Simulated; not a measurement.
# SrNbO3 (Pm-3m): following an unstable mode, part 2 of 3

Which phase does SrNbO3 (Pm-3m) fall into along its unstable mode, and how much energy does it gain?

DFT PBEsol, scalar-relativistic, plane waves, PAW; PAW set soft_1.

So far, highest frequency on the path or at a solved wavevector (cm⁻¹): step 2 (response at finite wavevector) 772. Also lowest frequency on the path (cm⁻¹): step 2 -95.3.

### 4. The mode frozen in, largest atomic shift 0.22 Å

The atoms are moved along the unstable eigenvector, the largest shift by 0.22 Å, with the cell fixed.

The input, input.yaml:

```yaml
crystal:
  lattice:
    - [4.0179897552, 4.0179897552, 0.0]
    - [4.0179897552, 0.0, 4.0179897552]
    - [4.0179897552, 0.0, -4.0179897552]
  atoms:
    - { symbol: Sr, position: [0.5, 0.25, 0.75] }
    - { symbol: Sr, position: [0.5, 0.75, 0.25] }
    - { symbol: Nb, position: [0.0, 0.0, 0.0] }
    - { symbol: Nb, position: [0.0, 0.5, 0.5] }
    - { symbol: O, position: [0.5, 0.7773768742, 0.7226231258] }
    - { symbol: O, position: [0.5, 0.2226231258, 0.2773768742] }
    - { symbol: O, position: [-0.0547537484, 0.2773768742, 0.7773768742] }
    - { symbol: O, position: [0.0547537484, 0.7226231258, 0.2226231258] }
    - { symbol: O, position: [0.0, 0.75, 0.75] }
    - { symbol: O, position: [0.0, 0.25, 0.25] }
kpoints:
  mp_grid: { grid: [10, 10, 10] }
hamiltonian:
  xc: pbesol
  pseudopotentials: { kind: paw, paw: { folder: soft_1 }, xc_functional: pbe }
scf:
  occupations: { method: methfessel_paxton, width: 0.2 }
output:
  forces: true
  stress: true
  eigenvalues: true
```

Launch:

```bash
$ dft run input.yaml --threads 4 --pin off --max-ram 10240MiB --backend cpu --events-out ev --progress --plain --runs-dir out
```

Numbers of over 12 decimals in the logs are rounded to 6 here.

What it wrote:

```text
[...]
Crystal: 10 atoms, lattice volume = 129.735 Å³
Basis set: ecut = 420 eV, 2637 PW (Γ), exchange–correlation on 80×80×80 points (8 copies of the dense FFT grid, shifted against one another)
Bands: 51, of which v1, the nominal top of the filled ones, is band 41 counted from 1 (40 counted from 0)
Symmetry: 16 space group operations
[...]
k-points: 102 of 1000
[...]
k-point 0: bands = [... 37 lower, 9.6849, 9.8409, 9.8409, 12.4021, 12.4021, 12.4322, 15.2524, 15.2667, ... 6 higher]
  k-point 1: bands = [... 37 lower, 9.6787, 9.7885, 9.8114, 12.5267, 12.5497, 12.5790, 15.3734, 15.4136, ... 6 higher]
  k-point 2: bands = [... 37 lower, 9.6102, 9.6321, 9.7206, 12.8545, 12.9181, 12.9496, 15.5631, 15.7187, ... 6 higher]
  k-point 101: bands = [... 37 lower, 9.3332, 9.3332, 9.7770, 12.7036, 14.7878, 14.7878, 15.2241, 15.2241, ... 6 higher]
[key lines of the parts left out:]
SCF converged after 9 iterations
Free energy (F): -19354.453141 eV
Fermi energy:    13.593775 eV
P = ⅓ Tr σ = -0.7689 GPa (-7.689 kbar)
```

Elapsed: 5.5 s, on 4 threads of Intel Xeon 6975P-C (Granite Rapids), shared host; peak memory 0.83 GiB; 21 s of CPU time.

This step gave:

| Quantity | Value |
| --- | --- |
| pressure | -0.7689 GPa |
| energy from the undistorted cell | -2.515 meV/atom |

The energy, extrapolated to zero smearing, is -2.52 meV/atom against the undistorted cell.

The run ends at a pressure of -0.77 GPa, with forces up to 0.0053 eV/Å.

### 5. Energy along the mode, all amplitudes (two of the runs are shown above)

An imaginary frequency means negative curvature, so the energy should fall and then rise again as anharmonic terms take over.

This step gave:

```
depth at the lowest point sampled  : 2.515 meV/atom
largest atomic shift at that point : 0.22 Å
```

The energy from the parent by largest atomic shift:

```
largest atomic shift (Å)  energy from the parent (meV/atom)
                   0.000                                  0
                   0.040                             -0.159
                   0.080                             -0.603
                   0.140                              -1.58
                   0.220                              -2.52
                   0.320                             -0.064
                   0.450                               17.7
```

Displacement at unit largest shift by atom:

```
atom  x (Å)  y (Å)  z (Å)  size
 Sr1   0.00   0.00   0.00  0.00
 Sr2   0.00   0.00   0.00  0.00
 Nb3   0.00   0.00   0.00  0.00
 Nb4   0.00   0.00   0.00  0.00
  O5   0.00   0.00   1.00  1.00
  O6   0.00   0.00  -1.00  1.00
  O7   0.00  -1.00   0.00  1.00
  O8   0.00   1.00   0.00  1.00
  O9   0.00   0.00   0.00  0.00
 O10   0.00   0.00   0.00  0.00
```

The lowest of the steps tried is at 0.22 Å, 2.52 meV/atom below the parent; the bottom of the well need not coincide with a step.

### 6. Relaxation from the frozen mode

Starting from the lowest point found, all atoms and the cell are let go, so that strain and other modes of the same symmetry can join in.

Edit input.yaml of step 4 so:

```diff
@@ -27 +27,6 @@
   eigenvalues: true
+relax:
+  adjacent_minimum: "off"
+  f_tol: 0.002
+  max_steps: 120
+  cell: { stress_tol: 0.03 }
```

What it wrote:

```text
[...]
Crystal: 10 atoms, lattice volume = 129.735 Å³
Basis set: ecut = 420 eV, 2637 PW (Γ), exchange–correlation on 80×80×80 points (8 copies of the dense FFT grid, shifted against one another)
Bands: 51, of which v1, the nominal top of the filled ones, is band 41 counted from 1 (40 counted from 0)
Symmetry: 16 space group operations
[...]
k-points: 102 of 1000
[...]
SCF iter   1: F=—  HF=-19355.761199 eV  |F-HF|=—  |Δ(HF+E_count)|=         —  Δρ=5.77e-2  dr2=5.08e0  ethr=3.10e-3  ⟨swp⟩=12.6  Hψ=30134  notcnv=0
[...]
SCF iter   9: F=-19354.453141 eV  HF=-19354.453141 eV  |F-HF|=1.03e-8  |Δ(HF+E_count)|=   4.42e-9  S|Δr|=    0.00e0  Δρ=4.28e-6  dr2=3.21e-8  ethr=1.22e-10  ⟨swp⟩=17.0  Hψ=28974  notcnv=0
SCF 1 converged in 9 iterations: F = -19354.453141 eV  dr2 = 3.21e-8
[...]
relax step   1: F+E_penalty+E_count = -19354.45314056 eV  Δ(F+E_penalty+E_count) = +0.000e0 eV  max|allowed force component| = 5.325e-3 eV/Å  Δτ_max = 0.0000 Å  P = -0.769 GPa  Ω = 129.735 Å³  (9 SCF iters, dr2 threshold 1.00e-7 eV, accepted)
Crystal: 10 atoms, lattice volume = 128.997 Å³
Basis set: ecut = 420 eV, 2589 PW (Γ), exchange–correlation on 80×80×80 points (8 copies of the dense FFT grid, shifted against one another)
[...]
iter 1 solved again at ethr=1.09e-6 eV; its pass at ethr=3.10e-3 eV (dr2=8.96e-4 eV) is discarded
[...]
SCF iter   5: F=-19354.459264 eV  HF=-19354.459264 eV  |F-HF|=4.42e-8  |Δ(HF+E_count)|=   5.08e-7  S|Δr|=    0.00e0  Δρ=8.58e-6  dr2=1.50e-7  ethr=1.22e-9  ⟨swp⟩=9.5  Hψ=25200  notcnv=0
SCF 2 converged in 5 iterations: F = -19354.459264 eV  dr2 = 1.50e-7
[...]
relax step   2: F+E_penalty+E_count = -19354.45926389 eV  Δ(F+E_penalty+E_count) = -6.123e-3 eV  max|allowed force component| = 1.760e-2 eV/Å  Δτ_max = 0.0072 Å  P = +0.250 GPa  Ω = 128.997 Å³  energy of the carried Pulay correction = +1.546e-3 eV  (5 SCF iters, dr2 threshold 1.00e-6 eV, accepted)
Crystal: 10 atoms, lattice volume = 129.060 Å³
Basis set: ecut = 420 eV, 2541 PW (Γ), exchange–correlation on 80×80×80 points (8 copies of the dense FFT grid, shifted against one another)
[...]
SCF iter   4: F=-19354.460112 eV  HF=-19354.460112 eV  |F-HF|=4.17e-7  |Δ(HF+E_count)|=   5.54e-7  S|Δr|=    0.00e0  Δρ=1.97e-5  dr2=8.21e-7  ethr=1.22e-9  ⟨swp⟩=7.8  Hψ=26646  notcnv=0
the search or the solves at the SCF's close seem to have found levels that the self-consistency loop had missed (the run counts 1). By its estimate they hold under 1e-12 electrons; where the run keeps them, the occupations were computed again with them
SCF 3 converged in 4 iterations: F = -19354.460112 eV  dr2 = 8.21e-7
relax step   3: F+E_penalty+E_count = -19354.46011191 eV  Δ(F+E_penalty+E_count) = -8.480e-4 eV  max|allowed force component| = 1.679e-2 eV/Å  Δτ_max = 0.0070 Å  P = +0.091 GPa  Ω = 129.060 Å³  energy of the carried Pulay correction = +1.413e-3 eV  (4 SCF iters, dr2 threshold 1.00e-6 eV, accepted)
[...]
relax step   4: F+E_penalty+E_count = -19354.46061674 eV  Δ(F+E_penalty+E_count) = -5.048e-4 eV  max|allowed force component| = 8.211e-3 eV/Å  Δτ_max = 0.0113 Å  P = +0.001 GPa  Ω = 129.058 Å³  energy of the carried Pulay correction = +1.417e-3 eV  (6 SCF iters, dr2 threshold 2.34e-8 eV, accepted)
[...]
relax step   5: F+E_penalty+E_count = -19354.46082518 eV  Δ(F+E_penalty+E_count) = -2.084e-4 eV  max|allowed force component| = 2.023e-4 eV/Å  Δτ_max = 0.0079 Å  P = -0.002 GPa  Ω = 129.017 Å³  energy of the carried Pulay correction = +1.503e-3 eV  (6 SCF iters, dr2 threshold 3.11e-8 eV, accepted)
[...]
SCF iter   1: F=—  HF=-19354.459484 eV  |F-HF|=—  |Δ(HF+E_count)|=         —  Δρ=5.83e-5  dr2=4.19e-7  ethr=1.12e-6  ⟨swp⟩=3.5  Hψ=40195  notcnv=0
eigensolver tolerance schedule: the retry pair's looser diagonalisation over-reported the residual by 2188.95 of it (diagonalisation noise at 3.75 of the residual, at the tolerance the schedule requests for it); recorded, not acted on — ethr = c·dr2/N_el stays at c = 1.0e-1
SCF iter   2: F=—  HF=-19354.459499 eV  |F-HF|=—  |Δ(HF+E_count)|=   1.51e-5  S|Δr|=    0.00e0  Δρ=2.97e-5  dr2=1.06e-7  ethr=5.10e-10  ⟨swp⟩=3.5  Hψ=13138  notcnv=0
[...]
SCF iter   6: F=-19354.459501 eV  HF=-19354.459501 eV  |F-HF|=7.28e-12  |Δ(HF+E_count)|=  2.55e-11  S|Δr|=    0.00e0  Δρ=8.12e-8  dr2=7.79e-12  ethr=1.00e-12  ⟨swp⟩=10.5  Hψ=25154  notcnv=0
SCF 6 converged in 6 iterations: F = -19354.459501 eV  dr2 = 7.79e-12
relax step   6: F+E_penalty+E_count = -19354.45950102 eV  Δ(F+E_penalty+E_count) = +1.324e-3 eV  max|allowed force component| = 2.153e-4 eV/Å  Δτ_max = 0.0000 Å  P = -0.021 GPa  Ω = 129.017 Å³  stress off target by 2.42e-2 GPa  SCF on the basis re-selected at this cell (its energy is not comparable with the rows above)  (6 SCF iters)
basis re-selected at this cell: Δ(F+E_penalty+E_count) = +1.324e-3 eV, ΔP = -0.020 GPa vs the last step (what re-selecting the basis moved, of the pressure what is left beyond the Pulay correction that the steps carried, after the strain that the cell walked since its last selection, with what the two solves' SCF thresholds leave and, on support functions, any second-order correction that the steps lacked; it is no m [...]
SCF converged after 6 iterations
[...]
Free energy (F): -19354.459501 eV
[...]
Internal energy: -19354.459155 eV  (E = F + TS)
E sigma→0 (E₀):  -19354.459414 eV
Entropy (-TS):   -0.000346 eV (-0.035 meV/atom)
Fermi energy:    13.676142 eV
[...]
--- Forces (eV/Å), atoms counted from 1 ---
  atom   1  Sr     0.00000000     0.00000000     0.00000000
  atom   2  Sr     0.00000000    -0.00000000     0.00000000
  atom   3  Nb    -0.00000000     0.00000000     0.00000000
  atom   4  Nb     0.00000000     0.00000000     0.00000000
  atom   5  O     -0.00000000    -0.00000000    -0.00021530
  atom   6  O      0.00000000     0.00000000     0.00021530
  atom   7  O     -0.00000000     0.00021530     0.00000000
  atom   8  O      0.00000000    -0.00021530     0.00000000
  atom   9  O     -0.00000000    -0.00000000     0.00000000
  atom  10  O      0.00000000     0.00000000     0.00000000
  max |Σ_I F_I| component: 1.41e-17 eV/Å
--- Stress (GPa, compression-positive) ---
       -0.015496      -0.000000      -0.000000
       -0.000000      -0.024209       0.000000
       -0.000000       0.000000      -0.024209
  P = ⅓ Tr σ = -0.0213 GPa (-0.213 kbar)
--- Band table (eV; the first three rows and the last of 102) ---
  k-point 0: bands = [... 37 lower, 9.6842, 9.8774, 9.8774, 12.4861, 12.4861, 12.5487, 15.3128, 15.3602, ... 6 higher]
  k-point 1: bands = [... 37 lower, 9.6970, 9.8285, 9.8518, 12.6095, 12.6301, 12.6935, 15.4169, 15.5211, ... 6 higher]
  k-point 2: bands = [... 37 lower, 9.6570, 9.6777, 9.7637, 12.9353, 12.9925, 13.0598, 15.6130, 15.7860, ... 6 higher]
  k-point 101: bands = [... 37 lower, 9.4127, 9.4127, 9.8231, 12.8038, 14.8149, 14.8149, 15.3161, 15.3161, ... 6 higher]
--- Relaxed structure (5 steps of the walk, 5 accepted, 1 SCFs on fresh bases) ---
  F+E_penalty+E_count = -19354.45950102 eV   max|allowed force component| = 2.153e-4 eV/Å   (the final SCF, on the basis selected at the relaxed cell)
  cell:  # Å, volume = 129.0171 Å³
    - [4.033790, 3.999006, 0.0]
    - [4.033790, 0, 3.999006]
    - [4.033790, 0, -3.999006]
  atoms:
    - { symbol: Sr, position: [0.5, 0.25, 0.75] }
    - { symbol: Sr, position: [0.5, 0.750000, 0.250000] }
    - { symbol: Nb, position: [0, 0, 0] }
    - { symbol: Nb, position: [0, 0.500000, 0.500000] }
    - { symbol: O, position: [0.5, 0.781522, 0.718478] }
    - { symbol: O, position: [0.5, 0.218478, 0.281522] }
    - { symbol: O, position: [-0.063044, 0.281522, 0.781522] }
    - { symbol: O, position: [0.063044, 0.718478, 0.218478] }
    - { symbol: O, position: [0, 0.75, 0.75] }
    - { symbol: O, position: [0, 0.250000, 0.250000] }
```

Wall time 28 s (4 threads); peak memory 0.88 GiB; 1.8 min of CPU time.

Step by step:

```
step  energy less that of the first step (eV)  largest force component (eV/Å)  pressure (GPa)  volume (Å³)
   1                                   0.0000                          0.0053           -0.77       129.73
   2                                  -0.0061                          0.0176            0.25       129.00
   3                                  -0.0070                          0.0168            0.09       129.06
   4                                  -0.0075                          0.0082            0.00       129.06
   5                                  -0.0077                          0.0002            0.00       129.02
  6*                                  -0.0064                          0.0002           -0.02       129.02
```

Relaxation steps marked * repeat the geometry before them on a plane-wave basis chosen anew for their cell, so energy and pressure can jump there.

The run keeps the 16 symmetry operations that it works with, so distortions that break them were not tested.

```
conventional cell, symmetrised  before  after  change
                         a (Å)   5.682  5.655  -0.5 %
                         b (Å)   5.682  5.655  -0.5 %
                         c (Å)   8.036  8.068  +0.4 %
              volume (Å³/atom)   12.97  12.90  -0.6 %
```

The atoms that moved most (Å, as changes of fractional coordinates times the final cell):

```
atom     dx      dy      dz  length
  O5  0.000   0.000   0.033   0.033
  O8  0.000   0.033   0.000   0.033
  O6  0.000   0.000  -0.033   0.033
  O7  0.000  -0.033   0.000   0.033
```

Numbers from this step:

```yaml
pressure: -0.02130 GPa
volume_per_atom: 12.90 Å³
```

The distorted start has space group I4/mcm; the relaxation ends in I4/mcm.

### 7. The new phase in its own primitive cell

The relaxed structure is symmetrised, reduced to its primitive cell and relaxed tightly, as its phonons need.

input.yaml, the sections that differ from step 6:

```yaml
crystal:
  lattice:
    - [-2.8277239533, 2.8277239533, 4.0337901539]
    - [2.8277239533, -2.8277239533, 4.0337901539]
    - [2.8277239533, 2.8277239533, -4.0337901539]
  atoms:
    - { symbol: Sr, position: [0.75, 0.25, 0.5] }
    - { symbol: Sr, position: [0.25, 0.75, 0.5] }
    - { symbol: Nb, position: [0.0, 0.0, 0.0] }
    - { symbol: Nb, position: [0.5, 0.5, 0.0] }
    - { symbol: O, position: [0.7184780642, 0.7815219358, 0.5] }
    - { symbol: O, position: [0.2815219358, 0.2184780642, 0.5] }
    - { symbol: O, position: [0.7815219358, 0.2815219358, 0.0630438717] }
    - { symbol: O, position: [0.2184780642, 0.7184780642, 0.9369561283] }
    - { symbol: O, position: [0.75, 0.75, 0.0] }
    - { symbol: O, position: [0.25, 0.25, 0.0] }
relax:
  adjacent_minimum: "off"
  f_tol: 0.001
  max_steps: 60
  cell: { stress_tol: 0.01 }
# kpoints, hamiltonian, scf, output: as in step 6
```

What it wrote:

```text
[...]
Crystal: 10 atoms, lattice volume = 129.017 Å³
Basis set: ecut = 420 eV, 2541 PW (Γ), exchange–correlation on 80×80×80 points (8 copies of the dense FFT grid, shifted against one another)
Bands: 51, of which v1, the nominal top of the filled ones, is band 41 counted from 1 (40 counted from 0)
Symmetry: 16 space group operations
[...]
k-points: 102 of 1000
[...]
- { symbol: Sr, position: [0.250000, 0.750000, 0.500000] }
    - { symbol: Nb, position: [0, 0, 0] }
    - { symbol: Nb, position: [0.5, 0.5, 0] }
    - { symbol: O, position: [0.718471, 0.781529, 0.5] }
    - { symbol: O, position: [0.281529, 0.218471, 0.5] }
    - { symbol: O, position: [0.781529, 0.281529, 0.063057] }
    - { symbol: O, position: [0.218471, 0.718471, 0.936943] }
    - { symbol: O, position: [0.75, 0.75, 0] }
    - { symbol: O, position: [0.25, 0.25, 0] }
[key lines of the parts left out:]
SCF converged after 7 iterations
Free energy (F): -19354.459511 eV
Fermi energy:    13.678644 eV
P = ⅓ Tr σ = 0.0054 GPa (0.054 kbar)
```

It took 15 s on 4 threads; peak memory 0.87 GiB; 59 s of CPU time.

Little changed from the start: no atom moved by 0.005 Å and no cell edge by 0.1 %.

This step gave:

```
pressure : 0.005363 GPa
```

The largest force component left is 0.016 meV/Å and the pressure is 0.005 GPa, within the tolerances set. The cell now holds 12.90 Å³/atom.

(Part 2 of 3 ends here.)

[Logs are printed without paths, hosts, clocks, repeated set-up lines and the standing remarks that a program may print on its own settings, such as how far it seeks lower states.]

[Hosts, paths, dates, database ids (printed as entryN), source tags and the programs' standing remarks are cut or masked in the printed files.]
